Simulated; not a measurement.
# Charge state −2 of Zn_Se in ZnSe (F-43m)

Wanted: the geometry of Zn_Se at charge −2 in ZnSe (F-43m), and the states that it brings. We take a cell of 54 host atoms with 1 Se taken out and 1 Zn put in.

Calculated with an electronic-structure code; plane-wave PAW DFT, r2SCAN and PBEsol; relaxation and single points of a defect supercell at fixed charge in a uniform background.

### Step 1. The structure

The cell holds 54 atoms: 28 Zn and 26 Se. Its edges and angles: a = 12.017 Å, b = 12.017 Å, c = 12.017 Å, α = 60.0°, β = 60.0°, γ = 60.0°. It derives from ZnSe (space group F-43m). Nearest the centre at fractional (0.417, 0.417, 0.417): Zn28 at 0.00 Å, Zn45 at 2.45 Å, Zn33 at 2.45 Å, Zn29 at 2.45 Å, Zn27 at 2.45 Å, Se46 at 4.01 Å, Se34 at 4.01 Å, Se30 at 4.01 Å. The cell carries charge −2.

Coordinates:

```xyz
54
Lattice="0.0000 8.4973 8.4973 8.4973 0.0000 8.4973 8.4973 8.4973 0.0000" Properties=species:S:1:pos:R:3 pbc="T T T"
Zn    0.0000    0.0000    0.0000
Se    1.4162    1.4162    1.4162
Zn    2.8324    2.8324    0.0000
Se    4.2487    4.2487    1.4162
Zn    5.6649    5.6649    0.0000
Se    7.0811    7.0811    1.4162
Zn    2.8324    0.0000    2.8324
Se    4.2487    1.4162    4.2487
Zn    5.6649    2.8324    2.8324
Se    7.0811    4.2487    4.2487
Zn    8.4973    5.6649    2.8324
Se    9.9135    7.0811    4.2487
Zn    5.6649    0.0000    5.6649
Se    7.0811    1.4162    7.0811
Zn    8.4973    2.8324    5.6649
Se    9.9135    4.2487    7.0811
Zn   11.3298    5.6649    5.6649
Se   12.7460    7.0811    7.0811
Zn    0.0000    2.8324    2.8324
Se    1.4162    4.2487    4.2487
Zn    2.8324    5.6649    2.8324
Se    4.2487    7.0811    4.2487
Zn    5.6649    8.4973    2.8324
Se    7.0811    9.9135    4.2487
Zn    2.8324    2.8324    5.6649
Se    4.2487    4.2487    7.0811
Zn    5.6649    5.6649    5.6649
Zn    7.0811    7.0811    7.0811
Zn    8.4973    8.4973    5.6649
Se    9.9135    9.9135    7.0811
Zn    5.6649    2.8324    8.4973
Se    7.0811    4.2487    9.9135
Zn    8.4973    5.6649    8.4973
Se    9.9135    7.0811    9.9135
Zn   11.3298    8.4973    8.4973
Se   12.7460    9.9135    9.9135
Zn    0.0000    5.6649    5.6649
Se    1.4162    7.0811    7.0811
Zn    2.8324    8.4973    5.6649
Se    4.2487    9.9135    7.0811
Zn    5.6649   11.3298    5.6649
Se    7.0811   12.7460    7.0811
Zn    2.8324    5.6649    8.4973
Se    4.2487    7.0811    9.9135
Zn    5.6649    8.4973    8.4973
Se    7.0811    9.9135    9.9135
Zn    8.4973   11.3298    8.4973
Se    9.9135   12.7460    9.9135
Zn    5.6649    5.6649   11.3298
Se    7.0811    7.0811   12.7460
Zn    8.4973    8.4973   11.3298
Se    9.9135    9.9135   12.7460
Zn   11.3298   11.3298   11.3298
Se   12.7460   12.7460   12.7460
```

Known beforehand: the electronic dielectric constant, 7.48, and the static one, 10.54, computed on the host (DFPT, PBEsol, on the r2SCAN cell), and a cell off the functional's own equilibrium shifts the ionic part.

The cell's shortest repeat is 12.0 Å.

The total moment is held at 2 μB.

### Step 2. Relaxing the atoms, r2SCAN

Random displacements of about 0.05 Å break the site symmetry at the start, so that the relaxation can reach a distorted minimum if there is one. Forces are taken at one point at (¼, ¼, ¼). The cell holds 2 electrons more than the neutral one, with a uniform background that keeps it neutral on the whole. The moment is locked at 2 μB to get this spin state; other moments, where tried, are runs of their own.

Contents of qm2_M2.relax/input.yaml:

```yaml
crystal:
  lattice:
    - [0.0, 2.8324425, 2.8324425]
    - [2.8324425, 0.0, 2.8324425]
    - [2.8324425, 2.8324425, 0.0]
  atoms:
    - { symbol: Zn, position: [0.0, 0.0, 0.0] }
    - { symbol: Se, position: [0.25, 0.25, 0.25] }
  supercell: [3, 3, 3]
  defects: [{ substitution: { at: 27, symbol: Zn } }]
total_charge: -2
basis:
  ecutwfc: 500
  xc_grid: 2
hamiltonian:
  xc: r2scan
  pseudopotentials: { kind: paw, paw: { folder: soft_1 } }
kpoints:
  mp_grid: { grid: [1, 1, 1], shift: [0.25, 0.25, 0.25] }
magnetization:
  spin_polarized: true
  initial_magnetization: 2
  spin_locking: { lock_magnetization: hard }
scf:
  occupations: { method: fixed }
  max_iter: 80
output:
  forces: true
  charged_corrections: { epsilon: 7.48, static_epsilon: 10.54 }
relax:
  f_tol: 0.02
  max_steps: 80
  random_displacement: { amplitude: 0.05, seed: 5303 }
checkpoint:
  write: "../qm2_M2.relax.run"
  compress: false
  write_wavefunctions: true
  write_every: 100000
```

Command:

```bash
$ dft run input.yaml --threads 5 --pin off --max-ram 37683MiB --backend cuda --events-out ev --progress --plain --runs-dir out
```

Numbers of over 12 decimals in the logs are rounded to 6 here.

The program printed:

```text
[... repeated set-up lines and file paths are left out, and long positions are rounded to six places ...]
Warning: This run holds its total moment fixed (magnetization.spin_locking.lock_magnetization: hard) and mixes its density by anderson or broyden (scf.mixing.algorithm, typed or taken by auto). [...]
Engine: dft, x86_64-unknown-linux-gnu
Pseudopotentials: kind: paw
Pseudopotential: Zn, paw, valence charge 12, recommended cutoff 500 eV (meta_gga), soft_1/Zn.paw
Pseudopotential: Se, paw, valence charge 16, recommended cutoff 500 eV (meta_gga), soft_1/Se.paw
Functional definition: r2SCAN
  parameter k0 = 0.174
  parameter k1 = 0.065
  parameter a1 = 4.9479
  exchange = r2scan_x(k0 = k0, k1 = k1, a1 = a1)
  correlation = r2scan_c
device memory: the entry about to start is reckoned to put 10.0 GiB on a device that reports 78.6 GiB free
GPU FFT provider: cuFFT
GPU libraries: cuBLAS 13.8.2, cuFFT 12.4.0, cuSOLVER 12.3.4
Crystal: 54 atoms, lattice volume = 1227.092 Å³
Basis set: ecut = 500 eV, 30923 PW (Γ), exchange–correlation on 180×180×180 points (8 copies of the dense FFT grid, shifted against one another)
Bands: 454, of which v1, the nominal top of the filled ones, is band 377 counted from 1 (376 counted from 0)
Symmetry: 1 space group operations
k-points: 1
Non-local potential: Zn, projectors of the file, l = 0: 2, l = 1: 2, l = 2: 3, l = 3: 1
Non-local potential: Se, projectors of the file, l = 0: 2, l = 1: 2, l = 2: 3, l = 3: 1
PAW form: soft (Blöchl's): semilocal exchange-correlation on the pseudo side does not see the compensation charge
PAW frozen core: Zn, regenerated for the run's functional (the file was generated under x = pbe(κ = 0.804, μ = 0.219515), c = pbe(β = 0.066725))
PAW frozen core: Se, regenerated for the run's functional (the file was generated under x = pbe(κ = 0.804, μ = 0.219515), c = pbe(β = 0.066725))
PAW one-centre angular grid: Zn, 590 points (default); XC on 160 Gauss nodes
PAW one-centre angular grid: Se, 590 points (default); XC on 160 Gauss nodes
Initial density: superposition of atomic densities (chi_scale 0.1, normalization cell, long waves kept (reshape's long-wave potential 0.39 eV rms))
Starting moments: Σ|m| = 2 μB on 54 of 54 sites
Initial wavefunctions: pseudopotential atomic-orbital guess
GPU buffer pool allocated for 729000 grid points (all kernels)
GPU transforms: local potential and band sums: pruned to the plane-wave sphere, on 90×90×90
Functional: x = r2scan, c = r2scan; τ floored in thin density (d = 2e-4 eV/Å³)
SCF iter   1: F=—  HF=-235584.559062 eV  |F-HF|=—  |Δ(HF+E_count)|=         —  Δρ=3.38e-2 (↑3.32e-2 ↓3.38e-2)  dr2=6.21e1  dr2_τ=4.75e-2  dr2_m=1.80e-1  M=2.000 μB ∫|m|=2.030 μB  β_m=1.20  ethr=3.10e-3  ⟨swp⟩=4.0  Hψ=3038  notcnv=0  defer=148
preconditioner: auto → Resta (q_TF=auto, 2.516 Å⁻¹)  ε∞=4.5  [insulator: Δε(μ)=0.348 eV  Ē_g=12.587 eV  n_scr=330 (ndim 8)  ℏωp=23.6 eV  f_vac=0.056  ε∞_Penn≈4.5]
spin=Collinear: Resta preconditioning applied to the charge; magnetization (m = ρ↑ − ρ↓) channel mixes plain (no charge-response kernel on spin).
SCF iter   2: F=—  HF=-235575.602923 eV  |F-HF|=—  |Δ(HF+E_count)|=    8.96e0  Δρ=1.87e-2 (↑1.87e-2 ↓1.85e-2)  dr2=2.04e1  dr2_τ=1.61e-2  dr2_m=1.55e-2  M=2.000 μB ∫|m|=2.267 μB  β_m=1.20  ethr=3.10e-3  ⟨swp⟩=2.5  Hψ=1462  notcnv=0  defer=148  κ⁻¹=1.0e0(r=1)
SCF iter   3: F=—  HF=-235571.853857 eV  |F-HF|=—  |Δ(HF+E_count)|=    3.75e0  Δρ=7.05e-3 (↑7.05e-3 ↓6.56e-3)  dr2=2.10e0  dr2_τ=3.42e-3  dr2_m=1.79e-2  M=2.000 μB ∫|m|=2.397 μB  β_m=1.20  ethr=2.71e-3  ⟨swp⟩=2.5  Hψ=1202  notcnv=0  defer=144  κ⁻¹=1.8e-2(r=2)
SCF iter   4: F=—  HF=-235571.529373 eV  |F-HF|=—  |Δ(HF+E_count)|=   3.24e-1  Δρ=3.64e-3 (↑2.84e-3 ↓3.64e-3)  dr2=7.01e-1  dr2_τ=8.65e-4  dr2_m=1.02e-2  M=2.000 μB ∫|m|=2.531 μB  β_m=1.20  ethr=2.78e-4  ⟨swp⟩=2.5  Hψ=1459  notcnv=0  defer=148  κ⁻¹=1.2e-2(r=3)
SCF iter   5: F=—  HF=-235571.556568 eV  |F-HF|=—  |Δ(HF+E_count)|=   2.72e-2  Δρ=2.46e-3 (↑2.34e-3 ↓2.46e-3)  dr2=2.73e-1  dr2_τ=3.85e-4  dr2_m=1.24e-3  M=2.000 μB ∫|m|=2.648 μB  β_m=1.20  ethr=9.29e-5  ⟨swp⟩=3.0  Hψ=834  notcnv=0  defer=150  κ⁻¹=2.6e-3(r=4)
SCF iter   6: F=—  HF=-235571.642167 eV  |F-HF|=—  |Δ(HF+E_count)|=   8.56e-2  Δρ=1.01e-3 (↑9.29e-4 ↓1.01e-3)  dr2=7.26e-2  dr2_τ=9.49e-5  dr2_m=1.78e-4  M=2.000 μB ∫|m|=2.996 μB  β_m=1.20  ethr=3.62e-5  ⟨swp⟩=3.0  Hψ=1485  notcnv=0  defer=149  κ⁻¹=3.1e-4(r=5)
SCF iter   7: F=—  HF=-235571.629476 eV  |F-HF|=—  |Δ(HF+E_count)|=   1.27e-2  Δρ=5.65e-4 (↑5.34e-4 ↓5.65e-4)  dr2=1.77e-2  dr2_τ=3.28e-5  dr2_m=2.09e-4  M=2.000 μB ∫|m|=2.968 μB  β_m=1.20  ethr=9.63e-6  ⟨swp⟩=3.5  Hψ=973  notcnv=0  defer=150  κ⁻¹=7.6e-5(r=6)
SCF iter   8: F=—  HF=-235571.629460 eV  |F-HF|=—  |Δ(HF+E_count)|=   1.66e-5  Δρ=3.22e-4 (↑3.22e-4 ↓3.04e-4)  dr2=6.94e-3  dr2_τ=1.19e-5  dr2_m=1.39e-4  M=2.000 μB ∫|m|=2.838 μB  β_m=1.20  ethr=2.34e-6  ⟨swp⟩=3.0  Hψ=1106  notcnv=0  defer=150  κ⁻¹=4.0e-5(r=7)
SCF iter   9: F=—  HF=-235571.628412 eV  |F-HF|=—  |Δ(HF+E_count)|=   1.05e-3  Δρ=1.88e-4 (↑1.73e-4 ↓1.88e-4)  dr2=2.34e-3  dr2_τ=2.91e-6  dr2_m=4.43e-5  M=2.000 μB ∫|m|=2.808 μB  β_m=1.20  ethr=9.21e-7  ⟨swp⟩=2.0  Hψ=1124  notcnv=0  defer=150  κ⁻¹=1.8e-5(r=8)
SCF iter  10: F=—  HF=-235571.629105 eV  |F-HF|=—  |Δ(HF+E_count)|=   6.93e-4  Δρ=1.30e-4 (↑1.30e-4 ↓1.23e-4)  dr2=7.24e-4  dr2_τ=1.27e-6  dr2_m=5.35e-6  M=2.000 μB ∫|m|=2.841 μB  β_m=1.20  ethr=3.10e-7  ⟨swp⟩=2.0  Hψ=1074  notcnv=0  defer=150  κ⁻¹=8.4e-6(r=8)
SCF iter  11: F=—  HF=-235571.629553 eV  |F-HF|=—  |Δ(HF+E_count)|=   4.48e-4  Δρ=7.47e-5 (↑7.47e-5 ↓7.14e-5)  dr2=2.40e-4  dr2_τ=3.74e-7  dr2_m=1.54e-6  M=2.000 μB ∫|m|=2.882 μB  β_m=1.20  ethr=9.60e-8  ⟨swp⟩=3.0  Hψ=1106  notcnv=0  defer=150  κ⁻¹=1.3e-5(r=8)
SCF iter  12: F=—  HF=-235571.629552 eV  |F-HF|=—  |Δ(HF+E_count)|=   1.57e-6  Δρ=4.02e-5 (↑4.02e-5 ↓3.53e-5)  dr2=5.81e-5  dr2_τ=1.05e-7  dr2_m=1.29e-6  M=2.000 μB ∫|m|=2.887 μB  β_m=1.20  ethr=3.18e-8  ⟨swp⟩=2.5  Hψ=962  notcnv=0  defer=150  κ⁻¹=3.5e-5(r=8)
SCF iter  13: F=—  HF=-235571.629523 eV  |F-HF|=—  |Δ(HF+E_count)|=   2.83e-5  Δρ=1.65e-5 (↑1.65e-5 ↓1.51e-5)  dr2=5.44e-6  dr2_τ=2.46e-8  dr2_m=2.72e-7  M=2.000 μB ∫|m|=2.886 μB  β_m=1.20  ethr=1.33e-9  ⟨swp⟩=2.5  Hψ=2904  notcnv=0  κ⁻¹=9.5e-6(r=8)
SCF iter  14: F=-235571.629537 eV  HF=-235571.629535 eV  |F-HF|=2.72e-6  |Δ(HF+E_count)|=   1.14e-5  Δρ=9.52e-6 (↑8.88e-6 ↓9.52e-6)  dr2=2.29e-6  dr2_τ=8.23e-9  dr2_m=6.14e-8  M=2.000 μB ∫|m|=2.881 μB  ethr=7.21e-10  ⟨swp⟩=4.0  Hψ=2338  notcnv=0
SCF 1 converged in 14 iterations: F = -235571.629537 eV  dr2 = 2.29e-6
[...]
SCF iter   2: F=—  HF=-235572.461851 eV  |F-HF|=—  |Δ(HF+E_count)|=   1.43e-3  Δρ=9.80e-5 (↑9.64e-5 ↓9.80e-5)  dr2=2.50e-4  dr2_τ=5.83e-7  dr2_m=3.44e-7  M=2.000 μB ∫|m|=2.234 μB  β_m=1.20  ethr=9.60e-8  ⟨swp⟩=3.0  Hψ=1506  notcnv=0  defer=150  κ⁻¹=1.0e0(r=1)
SCF iter   3: F=—  HF=-235572.461806 eV  |F-HF|=—  |Δ(HF+E_count)|=   4.58e-5  Δρ=5.73e-5 (↑5.73e-5 ↓5.71e-5)  dr2=8.19e-5  dr2_τ=1.71e-7  dr2_m=9.15e-8  M=2.000 μB ∫|m|=2.234 μB  β_m=1.20  ethr=3.31e-8  ⟨swp⟩=2.0  Hψ=1333  notcnv=0  defer=144  κ⁻¹=8.0e-2(r=2)
SCF iter   4: F=—  HF=-235572.463701 eV  |F-HF|=—  |Δ(HF+E_count)|=   1.90e-3  Δρ=1.76e-5 (↑1.76e-5 ↓1.54e-5)  dr2=7.31e-6  dr2_τ=1.79e-8  dr2_m=6.17e-8  M=2.000 μB ∫|m|=2.234 μB  β_m=1.20  ethr=1.09e-8  ⟨swp⟩=2.0  Hψ=1498  notcnv=0  defer=144  κ⁻¹=2.6e-3(r=3)
SCF iter   5: F=—  HF=-235572.463706 eV  |F-HF|=—  |Δ(HF+E_count)|=   5.69e-6  Δρ=1.18e-5 (↑9.89e-6 ↓1.18e-5)  dr2=3.29e-6  dr2_τ=7.18e-9  dr2_m=3.62e-8  M=2.000 μB ∫|m|=2.234 μB  β_m=1.20  ethr=9.70e-10  ⟨swp⟩=2.0  Hψ=1471  notcnv=0  defer=144  κ⁻¹=1.7e-3(r=4)
SCF iter   6: F=—  HF=-235572.463709 eV  |F-HF|=—  |Δ(HF+E_count)|=   2.88e-6  Δρ=3.11e-6 (↑3.11e-6 ↓2.95e-6)  dr2=3.59e-7  dr2_τ=9.22e-10  dr2_m=6.46e-9  M=2.000 μB ∫|m|=2.234 μB  β_m=1.20  ethr=4.36e-10  ⟨swp⟩=2.0  Hψ=1498  notcnv=0  defer=145  κ⁻¹=2.1e-4(r=5)
SCF iter   7: F=—  HF=-235572.463709 eV  |F-HF|=—  |Δ(HF+E_count)|=   1.40e-8  Δρ=1.51e-6 (↑1.46e-6 ↓1.51e-6)  dr2=1.39e-7  dr2_τ=2.31e-10  dr2_m=4.50e-10  M=2.000 μB ∫|m|=2.234 μB  β_m=1.20  ethr=1.33e-11  ⟨swp⟩=4.0  Hψ=2629  notcnv=0  κ⁻¹=5.9e-5(r=6)
SCF iter   8: F=-235572.463709 eV  HF=-235572.463709 eV  |F-HF|=2.24e-8  |Δ(HF+E_count)|=   8.98e-8  Δρ=7.80e-7 (↑7.80e-7 ↓7.60e-7)  dr2=2.10e-8  dr2_τ=6.52e-11  dr2_m=4.05e-10  M=2.000 μB ∫|m|=2.234 μB  ethr=1.33e-11  ⟨swp⟩=4.0  Hψ=2487  notcnv=0
SCF 7 converged in 8 iterations: F = -235572.463709 eV  dr2 = 2.10e-8
relax step   7: F+E_penalty+E_count = -235572.46370935 eV  Δ(F+E_penalty+E_count) = -3.755e-4 eV  max|allowed force component| = 8.017e-3 eV/Å  Δτ_max = 0.0063 Å  (8 SCF iters, accepted)
NSCF: frozen V_eff on 1 k-points
the band table was solved once a step of the walk had ended and its energy, with any forces and stress, was formed, with the checks that follow a solve (4101 applications of the Hamiltonian). They found nothing against the state; [...]
iter 1 solved again at ethr=2.85e-12 eV; its pass at ethr=3.10e-3 eV (dr2=2.15e-8 eV) is discarded
SCF iter   1: F=—  HF=-235572.463709 eV  |F-HF|=—  |Δ(HF+E_count)|=         —  Δρ=7.79e-7 (↑7.79e-7 ↓7.59e-7)  dr2=2.09e-8  dr2_τ=6.44e-11  dr2_m=4.03e-10  M=2.000 μB ∫|m|=2.234 μB  β_m=1.20  ethr=2.85e-12  ⟨swp⟩=2.0  Hψ=3020  notcnv=0
SCF iter   2: F=-235572.463709 eV  HF=-235572.463709 eV  |F-HF|=1.34e-8  |Δ(HF+E_count)|=   1.39e-8  Δρ=6.10e-7 (↑6.10e-7 ↓6.06e-7)  dr2=1.37e-8  dr2_τ=2.55e-11  dr2_m=2.88e-11  M=2.000 μB ∫|m|=2.234 μB  ethr=2.78e-12  ⟨swp⟩=3.0  Hψ=1762  notcnv=0
SCF 8 converged in 2 iterations: F = -235572.463709 eV  dr2 = 1.37e-8
NSCF: frozen V_eff on 1 k-points
the band table was solved once a step of the walk had ended and its energy, with any forces and stress, was formed, with the checks that follow a solve (3161 applications of the Hamiltonian). They found nothing against the state; [...]
SCF converged after 2 iterations
Stability not checked: this state was not tested for a lower state beside it, because the mixer in use, unlike msr1, does not test its closes by its own steps (another_mixer; see scf.mixing.algorithm and scf.lower_state_search)
Magnetization: 2.0000 μB (378.0000 up, 376.0000 down)
Absolute magnetization: 2.2634 μB (∫|ρ↑−ρ↓|, with the PAW one-centre terms)
Spin contamination: 0.0167 ħ² per cell (⟨S²⟩ above its minimum at these occupations)
Per-site moments (μB) at R_I (Å): [(-0.00064515, 1.009664), (-0.00144413, 1.009664), (0.00525393, 1.003697), [... 51 left out ...]
Free energy (F): -235572.463709 eV
Harris-Foulkes:  -235572.463709 eV  (|F-HF|=1.34e-8)
Internal energy: -235572.463709 eV  (E = F + TS)
E sigma→0 (E₀):  -235572.463709 eV
Fermi energy:    8.130896 (↑ 8.084790, ↓ 8.130896) eV
--- Per-component energies (eV) ---
  E_band       = -10548.437754
  E_kinetic    = 7016.069305
  E_local      = -130391.589285  (includes V_loc(G=0)·N_el)
  E_nonlocal   = 13933.550419
  E_hartree    = 60050.876048
  E_xc         = -4076.290631
  E_vxc        = -3989.717800  (∫ρ·V_xc dr)
  E_paw        = -109341.905003  (= ΣΔE_a)
  E_vpaw       = -17418.727283  (= ΣTr[D̂ρ^β])
  E_aug_tail   = 0.002002  (compensation charges beyond the density's cutoff)
  E_vtau       = 200.223238  (kinetic-family band-sum trace: ∫τ·v_τ [+ j·A + Jᵃ·Aᵃ] dr)
  E_ewald      = -72712.179533
  E_core_change = -50.997032  (= ΣΔE_core)
  E_smearing   = -0.000000  (= −TS)
  E_closure    = 0.000000  (closes the sum)
  E_deformation_potential = -24.367230  (in the stress; not in F)
  Σ components = -235572.463709   (vs F -235572.463709, Δ=0.00e0)
--- Forces (eV/Å), atoms counted from 1 ---
  atom   1  Zn     0.00016490     0.00044598     0.00071042
  atom   2  Se    -0.00040748    -0.00245607     0.00303021
  [... 23 atoms left out ...]
  atom  26  Se     0.00097159    -0.00094027     0.00021542
  atom  27  Zn     0.00080664     0.00005816    -0.00059261
  atom  28  Zn    -0.00248212    -0.00105045    -0.00025767
  atom  29  Zn     0.00452329     0.00014265     0.00175163
  atom  30  Se    -0.00140059    -0.00136636    -0.00000232
  [... 1 atom left out ...]
  atom  32  Se     0.00145906     0.00013477     0.00362612
  atom  33  Zn     0.00455322    -0.00086821    -0.00060508
  atom  34  Se    -0.00190318    -0.00158461    -0.00138730
  [... 10 atoms left out ...]
  atom  45  Zn    -0.00072329     0.00144523     0.00054311
  atom  46  Se    -0.00102024    -0.00099489    -0.00148527
  [... 8 atoms left out ...]
  max |Σ_I F_I| component: 3.02e-4 eV/Å
--- Charged-cell corrections in eV (Makov–Payne, q = -2.000 e, ε = 10.540) ---
  F (periodic)     = -235572.463709  (uncorrected; the corrections below are reported, never added to it)
  E_corr1          = +0.737149  (monopole, q²α_M/2εL)
  F Makov-Payne    = -235571.726561  (F + E_corr1; no measured alignment; for a localised charge, not one spread in a band: unchecked)
  no potential alignment in this run, which stands beside a crystal: run the host's input off dft write-host-input, and read the two finished runs by dft place-levels (neither reads a slab, a wire or a sheet, whose cell leaves a vacuum)
--- Band table (eV) ---
  k-point 0 ↑: bands = ["-41.5005", "-41.4999", "-41.4998", "-41.4943", [... 446 left out ...] "14.2401", "14.2442", "14.4033", "14.4295"]
  k-point 0 ↓: bands = ["-41.5009", "-41.5003", "-41.5002", "-41.4946", [... 446 left out ...] "14.2805", "14.2945", "14.4309", "14.4562"]
--- Relaxed structure (7 steps of the walk, 6 accepted, 0 SCFs on fresh bases) ---
  F+E_penalty+E_count = -235572.46370935 eV   max|allowed force component| = 8.017e-3 eV/Å
  atoms:
    - { symbol: Zn, position: [0.000243, -0.000639, 0.000915] }
    - { symbol: Se, position: [0.083510, 0.082598, 0.083871] }
    [... 23 atoms left out ...]
    - { symbol: Se, position: [0.415206, 0.414312, 0.082995] }
    - { symbol: Zn, position: [0.334246, 0.333593, 0.341374] }
    - { symbol: Zn, position: [0.414082, 0.413197, 0.413535] }
    - { symbol: Zn, position: [0.340259, 0.338810, 0.653361] }
    - { symbol: Se, position: [0.416942, 0.415974, 0.750584] }
    [... 1 atom left out ...]
    - { symbol: Se, position: [0.417330, 0.749826, 0.083191] }
    - { symbol: Zn, position: [0.344863, 0.651440, 0.341205] }
    - { symbol: Se, position: [0.418209, 0.750860, 0.417900] }
    [... 10 atoms left out ...]
    - { symbol: Zn, position: [0.652250, 0.343868, 0.341648] }
    - { symbol: Se, position: [0.751833, 0.417327, 0.417986] }
    [... 8 atoms left out ...]
```

Elapsed: 19 s, on 1 × NVIDIA H100 80GB HBM3 with 5 threads of AMD EPYC 7R13 (Zen 3), shared host; peak memory 3.3 GiB.

The steps of the relaxation:

```
step  energy less that of the first step (eV)  largest force component (eV/Å)
   1                                   0.0000                          0.9924
   2                                  -0.6521                          0.4860
   3                                  -0.8055                          0.1374
   4                                  -0.8081                          0.2001
   5                                  -0.7239                          0.6931
   6                                  -0.8338                          0.0397
   7                                  -0.8342                          0.0080
```

Relaxation step 5 was tried and not accepted.

The atoms that moved most (Å, from the sites as typed, ahead of the random displacement, the mean shift of all atoms taken out):

```
atom      dx      dy      dz  length
Zn45   0.160  -0.060  -0.029   0.173
Zn33  -0.062   0.157  -0.027   0.171
Zn29  -0.066  -0.062   0.110   0.142
Zn27   0.071   0.068   0.014   0.099
Zn28  -0.056  -0.056  -0.047   0.092
Se10  -0.006  -0.043  -0.047   0.064
Se22  -0.042  -0.007  -0.046   0.063
Zn43   0.045  -0.018  -0.005   0.049
```

The largest force component ends at 0.0080 eV/Å, within the tolerance of 0.02 eV/Å. The energy fell by 0.83 eV, counted from the randomly displaced start.

Neighbours of Zn28 at the end:

```
atom  distance (Å)
Zn27         2.273
Zn45         2.344
Zn33         2.345
Zn29         2.356
Se26         3.959
Se22         3.996
Se10         3.997
Se16         3.999
Se40         3.999
Se44         4.007
Se32         4.009
Se12         4.019
Se24         4.021
```

(Continued in part 2 of 2.)

[Logs are printed without paths, hosts, clocks, repeated set-up lines and the standing remarks that a program may print on its own settings, such as how far it seeks lower states.]

[Hosts, paths, dates, database ids (printed as entryN), source tags and the programs' standing remarks are cut or masked in the printed files.]

[A defect's name tells the site on which it was built; relaxed atoms can leave that site.]

[For some hosts the program warned that the k-mesh of the response run may be too coarse for force constants and the static dielectric constant; such warnings are not shown here.]
